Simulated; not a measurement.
**SrLaNiO4: parallel and opposed starts**

Wanted: the moments of SrLaNiO4 and the energy of each order that was tried.

Main program and level: unnamed code; LDA with U = 6 eV on Ni d; plane-wave spin-polarised DFT, collinear, default PAW files, self-consistent single point.

### Step 1. The starting structure

Symmetry: I4mm, No. 107, tetragonal system. The conventional cell has a = 3.864 Å, b = 3.864 Å, c = 12.473 Å, α = 90.00°, β = 90.00°, γ = 90.00°. Sr has 9 O at 2.46 to 2.76 Å nearest. La has 9 O at 2.36 to 2.75 Å nearest. Ni has 6 O at 1.94 to 2.10 Å nearest. Nearest to O lie 1 Ni at 2.08 Å and 1 Sr at 2.46 Å and 4 La at 2.75 Å. Nearest to O lie 1 Ni at 2.10 Å and 1 La at 2.36 Å and 4 Sr at 2.76 Å. Nearest to O lie 2 Ni at 1.94 Å and 2 La at 2.55 Å and 2 Sr at 2.65 Å. Farther neighbours and most contacts between anions are not listed.

### Step 2. Order 1, typed as ferro +

A self-consistent run from these starting moments shows which magnetic state they lead to.

All moments start parallel, the simplest order.

The input, input.yaml:

```yaml
crystal:
  lattice:
    - [-1.932012, 1.932012, 6.236601]
    - [1.932012, -1.932012, 6.236601]
    - [1.932012, 1.932012, -6.236601]
  atoms:
    - { symbol: Sr, position: [0.360131, 0.360131, 0.0] }
    - { symbol: La, position: [0.639448, 0.639448, 0.0] }
    - { symbol: Ni, position: [0.996774, 0.996774, 0.0], spin: 2.0 }
    - { symbol: O, position: [0.163223, 0.163223, 0.0] }
    - { symbol: O, position: [0.828714, 0.828714, 0.0] }
    - { symbol: O, position: [0.505856, 0.005856, 0.5] }
    - { symbol: O, position: [0.005856, 0.505856, 0.5] }
magnetization:
  spin_polarized: true
kpoints:
  mp_grid: { grid: [10, 10, 10] }
hamiltonian:
  xc: lda
  hubbard:
    sites: [{ species: Ni, l: d, u_eff: 6.0 }]
    projectors: ortho-atomic
scf:
  occupations: { method: fermi_dirac, width: 0.05 }
checkpoint:
  write: ground.run
  compress: false
  write_wavefunctions: false
  write_every: 100000
```

On the command line:

```
dft run input.yaml --threads 4 --pin off --max-ram 8192MiB --backend cpu --events-out ev --progress --plain --runs-dir out
```

Numbers of over 12 decimals in the logs are rounded to 6 here.

Output:

```text
basis.fft_grid_basis auto: the FFT boxes are laid along the combinations [[1, 0, 1], [0, 1, 1], [0, 0, 1]] of the cell's own vectors, 3.864, 3.864 and 6.809 Å long. The dense box has 27×27×48 points. Along the cell's own vectors, as sized, it would have 48×48×48, 3.16 times as many. Of the 8 symmetry operations that the crystal satisfies within crystal.symmetry.tolerance (time reversal apart; of a slab, those that ke [...]
Engine: dft, x86_64-unknown-linux-gnu
Pseudopotentials: kind: paw
Pseudopotential: Sr, paw, valence charge 10, recommended cutoff 420 eV (normal), Sr.paw
Pseudopotential: La, paw, valence charge 11, recommended cutoff 420 eV (normal), La.paw
Pseudopotential: Ni, paw, valence charge 18, recommended cutoff 420 eV (normal), Ni.paw
Pseudopotential: O, paw, valence charge 6, recommended cutoff 420 eV (normal), O.paw
Functional definition: SPW92
  exchange = slater_x
  correlation = pw_c
Crystal: 7 atoms, lattice volume = 93.117 Å³
Basis set: ecut = 420 eV, 1857 PW (Γ), FFT grids on a1+a3, a2+a3, a3
Bands: 40, of which v1, the nominal top of the filled ones, is band 32 counted from 1 (31 counted from 0)
Symmetry: 8 space group operations
Space group: I4mm (ITA 107), of the structure as read, at distance tolerance 4.5e-5 Å
Magnetic group: BNS 107.227 (UNI 887), of the structure as read, at distance tolerance 4.5e-5 Å
k-points: 102 of 1000 (time reversal used)
Non-local potential: Sr, projectors of the file, l = 0: 3, l = 1: 2, l = 2: 2
Non-local potential: La, projectors of the file, l = 0: 3, l = 1: 2, l = 2: 2, l = 3: 3
Non-local potential: Ni, projectors of the file, l = 0: 3, l = 1: 2, l = 2: 3, l = 3: 1
Non-local potential: O, projectors of the file, l = 0: 2, l = 1: 2, l = 2: 1
PAW form: soft (Blöchl's): semilocal exchange-correlation on the pseudo side does not see the compensation charge
PAW frozen core: Sr, regenerated for the run's functional, and the local potential with it (the file was generated under x = pbe(κ = 0.804, μ = 0.219515), c = pbe(β = 0.066725))
PAW frozen core: La, regenerated for the run's functional, and the local potential with it (the file was generated under x = pbe(κ = 0.804, μ = 0.219515), c = pbe(β = 0.066725))
PAW frozen core: Ni, regenerated for the run's functional, and the local potential with it (the file was generated under x = pbe(κ = 0.804, μ = 0.219515), c = pbe(β = 0.066725))
PAW frozen core: O, regenerated for the run's functional, and the local potential with it (the file was generated under x = pbe(κ = 0.804, μ = 0.219515), c = pbe(β = 0.066725))
PAW one-centre angular grid: Sr, 110 points (default); XC on 64 Gauss nodes
PAW one-centre angular grid: La, 590 points (default); XC on 64 Gauss nodes
PAW one-centre angular grid: Ni, 590 points (default); XC on 64 Gauss nodes
PAW one-centre angular grid: O, 110 points (default); XC on 64 Gauss nodes
Initial density: superposition of atomic densities (chi_scale 0.1, normalization cell, long waves kept (reshape's long-wave potential 0.08 eV rms))
Starting moments: Σ|m| = 2 μB on 1 of 7 sites
Initial wavefunctions: pseudopotential atomic-orbital guess
Functional: x = slater, c = lda
SCF iter   1: F=—  HF=-17520.401524 eV  |F-HF|=—  |Δ(HF+E_count)|=         —  Δρ=1.36e-1 (↑5.68e-2 ↓1.36e-1)  dr2=2.05e1  dr2_m=3.33e0  M=0.693 μB ∫|m|=0.734 μB  β_m=0.30  ethr=3.10e-3  ⟨swp⟩=7.5  Hψ=33399  notcnv=0
preconditioner: auto → Kerker (q_TF=auto, 2.556 Å⁻¹)  [metal: Δε(μ)=0.008 eV  Ē_g=10.376 eV  σ=0.050 eV  W_gap=0.04  n_scr=32 (ndim 8)  ℏωp=27.5 eV  f_vac=0.000  D(μ)=2.28/eV (n_scr^D=12)]
spin=Collinear: Kerker preconditioning applied to the charge; magnetization (m = ρ↑ − ρ↓) channel mixes plain (no charge-response kernel on spin).
SCF iter   2: F=—  HF=-17518.868665 eV  |F-HF|=—  |Δ(HF+E_count)|=    1.53e0  Δρ=4.34e-2 (↑3.61e-2 ↓4.34e-2)  dr2=3.99e0  dr2_m=1.16e-1  M=1.584 μB ∫|m|=1.646 μB  β_m=0.30  ethr=3.10e-3  ⟨swp⟩=3.5  Hψ=18514  notcnv=0  defer=417
SCF iter   3: F=—  HF=-17518.913549 eV  |F-HF|=—  |Δ(HF+E_count)|=   4.49e-2  Δρ=3.04e-2 (↑2.48e-2 ↓3.04e-2)  dr2=1.04e0  dr2_m=3.17e-1  M=1.009 μB ∫|m|=1.253 μB  β_m=0.30  ethr=3.10e-3  ⟨swp⟩=2.6  Hψ=17503  notcnv=0  defer=459
SCF iter   4: F=—  HF=-17519.060529 eV  |F-HF|=—  |Δ(HF+E_count)|=   1.47e-1  Δρ=1.80e-2 (↑1.22e-2 ↓1.80e-2)  dr2=2.92e-1  dr2_m=1.39e-1  M=1.000 μB ∫|m|=1.292 μB  β_m=1.00  ethr=1.66e-3  ⟨swp⟩=3.1  Hψ=15888  notcnv=0  defer=478
SCF iter   5: F=—  HF=-17519.170973 eV  |F-HF|=—  |Δ(HF+E_count)|=   1.10e-1  Δρ=6.90e-3 (↑3.98e-3 ↓6.90e-3)  dr2=1.21e-1  dr2_m=4.46e-3  M=1.000 μB ∫|m|=1.354 μB  β_m=1.00  ethr=4.63e-4  ⟨swp⟩=3.0  Hψ=14925  notcnv=0  defer=478
SCF iter   6: F=—  HF=-17519.278964 eV  |F-HF|=—  |Δ(HF+E_count)|=   1.08e-1  Δρ=4.37e-3 (↑3.54e-3 ↓4.37e-3)  dr2=5.01e-2  dr2_m=9.86e-4  M=1.000 μB ∫|m|=1.389 μB  β_m=1.00  ethr=1.93e-4  ⟨swp⟩=3.0  Hψ=14235  notcnv=0  defer=516
SCF iter   7: F=—  HF=-17519.335654 eV  |F-HF|=—  |Δ(HF+E_count)|=   5.67e-2  Δρ=4.48e-3 (↑4.40e-3 ↓4.48e-3)  dr2=4.60e-2  dr2_m=1.06e-4  M=1.000 μB ∫|m|=1.389 μB  β_m=0.30  ethr=7.95e-5  ⟨swp⟩=2.0  Hψ=13335  notcnv=0  defer=574
Mixer restart at iter 7: flushing history
spin-set hold released at iteration 7 (site moments contracting): the magnetisation degrees of freedom join the quasi-Newton model from the next iteration; the mixer history was flushed
SCF iter   8: F=—  HF=-17519.359946 eV  |F-HF|=—  |Δ(HF+E_count)|=   2.43e-2  Δρ=1.84e-3 (↑7.69e-4 ↓1.84e-3)  dr2=4.19e-3  dr2_m=1.08e-3  M=1.000 μB ∫|m|=1.428 μB  β_m=0.41  ethr=7.31e-5  ⟨swp⟩=2.0  Hψ=12719  notcnv=0  defer=560
SCF iter   9: F=—  HF=-17519.383288 eV  |F-HF|=—  |Δ(HF+E_count)|=   2.33e-2  Δρ=1.70e-3 (↑1.51e-3 ↓1.70e-3)  dr2=2.34e-3  dr2_m=1.98e-3  M=1.000 μB ∫|m|=1.456 μB  β_m=0.62  ethr=6.66e-6  ⟨swp⟩=2.0  Hψ=14251  notcnv=0  defer=560
[...]
SCF iter  17: F=—  HF=-17519.403692 eV  |F-HF|=—  |Δ(HF+E_count)|=   3.93e-6  Δρ=3.67e-5 (↑3.67e-5 ↓2.69e-5)  dr2=4.55e-6  dr2_m=8.63e-8  M=1.000 μB ∫|m|=1.575 μB  β_m=0.87  ethr=3.53e-8  ⟨swp⟩=2.0  Hψ=11026  notcnv=0  defer=543
SCF iter  18: F=—  HF=-17519.403692 eV  |F-HF|=—  |Δ(HF+E_count)|=         —  Δρ=1.26e-5 (↑1.26e-5 ↓1.22e-5)  dr2=1.28e-6  dr2_m=7.45e-9  M=1.000 μB ∫|m|=1.575 μB  β_m=1.00  ethr=7.22e-9  ⟨swp⟩=2.2  Hψ=10106  notcnv=0  defer=543
Mixer restart at iter 18: flushing history
SCF iter  19: F=—  HF=-17518.196707 eV  |F-HF|=—  |Δ(HF+E_count)|=         —  Δρ=6.12e-2 (↑6.98e-3 ↓6.12e-2)  dr2=2.66e0  dr2_m=8.91e-1  M=0.638 μB ∫|m|=0.826 μB  ethr=7.94e-5  ⟨swp⟩=2.1  Hψ=10401  notcnv=0  defer=543
Mixer restart at iter 19: flushing history
SCF iter  20: F=—  HF=-17519.403692 eV  |F-HF|=—  |Δ(HF+E_count)|=         —  Δρ=1.63e-5 (↑1.63e-5 ↓1.44e-5)  dr2=1.81e-6  dr2_m=4.57e-9  M=1.000 μB ∫|m|=1.575 μB  β_m=0.87  ethr=2.04e-9  ⟨swp⟩=5.0  Hψ=25837  notcnv=0  defer=430
SCF iter  21: F=—  HF=-17519.403692 eV  |F-HF|=—  |Δ(HF+E_count)|=   6.75e-8  Δρ=2.86e-5 (↑2.86e-5 ↓2.77e-5)  dr2=2.15e-6  dr2_m=1.78e-8  M=1.000 μB ∫|m|=1.575 μB  β_m=0.63  ethr=2.04e-9  ⟨swp⟩=2.0  Hψ=16192  notcnv=0  defer=430
SCF iter  22: F=—  HF=-17519.403692 eV  |F-HF|=—  |Δ(HF+E_count)|=   3.57e-7  Δρ=5.64e-6 (↑5.64e-6 ↓4.43e-6)  dr2=4.12e-7  dr2_m=1.63e-9  M=1.000 μB ∫|m|=1.575 μB  β_m=0.80  ethr=2.04e-9  ⟨swp⟩=2.0  Hψ=13784  notcnv=0  defer=430
SCF iter  23: F=—  HF=-17519.403692 eV  |F-HF|=—  |Δ(HF+E_count)|=   2.60e-8  Δρ=1.27e-5 (↑1.27e-5 ↓1.21e-5)  dr2=6.06e-7  dr2_m=2.15e-9  M=1.000 μB ∫|m|=1.575 μB  β_m=0.58  ethr=6.54e-10  ⟨swp⟩=2.0  Hψ=12217  notcnv=0  defer=430
SCF iter  24: F=-17519.403691 eV  HF=-17519.403691 eV  |F-HF|=6.05e-9  |Δ(HF+E_count)|=   1.19e-7  Δρ=1.46e-6 (↑1.35e-6 ↓1.46e-6)  dr2=9.16e-9  dr2_m=2.20e-10  M=1.000 μB ∫|m|=1.575 μB  ethr=1.59e-10  ⟨swp⟩=1.5  Hψ=19880  notcnv=0
SCF 1 converged in 24 iterations: F = -17519.403691 eV  dr2 = 9.16e-9
  greatest PAW one-centre occupation: 1.002 electrons in one spin orbital (limit 2), on the Ni atom at site 2 (counted from 0), in its partial waves of l = 1
SCF converged after 24 iterations
Magnetization: 1.0000 μB (32.0000 up, 31.0000 down)
Absolute magnetization: 1.5764 μB (∫|ρ↑−ρ↓|, with the PAW one-centre terms)
Spin contamination: 0.2187 ħ² per cell (⟨S²⟩ above its minimum at these occupations)
Per-site moments (μB) at R_I (Å): [(-0.000127753, 1.013130), (0.00126643, 0.973811), (1.212815, 0.798324), (-0.063440, 0.856413), (-0.043748, 0.864702), (-0.073911, 0.798324), (-0.073911, 0.798324)]
Free energy (F): -17519.403691 eV
Harris-Foulkes:  -17519.403691 eV  (|F-HF|=6.05e-9)
Internal energy: -17519.395972 eV  (E = F + TS)
E sigma→0 (E₀):  -17519.399832 eV
Entropy (-TS):   -0.007719 eV (-1.103 meV/atom)
Fermi energy:    10.201545 eV
--- Per-component energies (eV) ---
  E_band       = -461.755005
  E_kinetic    = 1408.638062
  E_local      = -7655.450709  (includes V_loc(G=0)·N_el)
  E_nonlocal   = 1143.216666
  E_hartree    = 3114.480977
  E_xc         = -684.990785
  E_vxc        = -792.240187  (∫ρ·V_xc dr)
  E_hubbard    = 1.878573  (on-site DFT+U / exact-exchange correction)
  E_vhub       = -21.208052  (the Hubbard potential's part of the band-sum identity)
  E_paw        = -9987.578423  (= ΣΔE_a)
  E_vpaw       = -773.688365  (= ΣTr[D̂ρ^β])
  E_aug_tail   = 0.010221  (compensation charges beyond the density's cutoff)
  E_ewald      = -4861.039212
  E_core_change = 1.438658  (= ΣΔE_core)
  E_smearing   = -0.007719  (= −TS)
  E_closure    = 0.000000  (closes the sum)
  Σ components = -17519.403691   (vs F -17519.403691, Δ=0.00e0)
Occupation matrices written to <dir>
```

It took 42 s on 4 threads of Intel Xeon Platinum 8488C (Sapphire Rapids), shared host; peak memory 1.3 GiB; 2.3 min of CPU time.

Site moment by atom:

```tsv
atom	site moment (μB)
Sr1	0.00
La2	0.00
Ni3	1.21
O4	-0.06
O5	-0.04
O6	-0.07
O7	-0.07
```

The run ends ferromagnetic, with moments up to 1.21 μB.

[end of part 1 of 2]

[Logs and program files are shortened in this print: banners, set-up blocks, solver, clock and traceback lines can be left out without a mark of their own.]

[Logs are printed without paths, hosts, clocks, repeated set-up lines and the standing remarks that a program may print on its own settings, such as how far it seeks lower states.]

[Hosts, paths, dates, database ids (printed as entryN), source tags and the programs' standing remarks are cut or masked in the printed files.]

[Where a cell is said to come from a database of computed structures, the database is the Materials Project.]
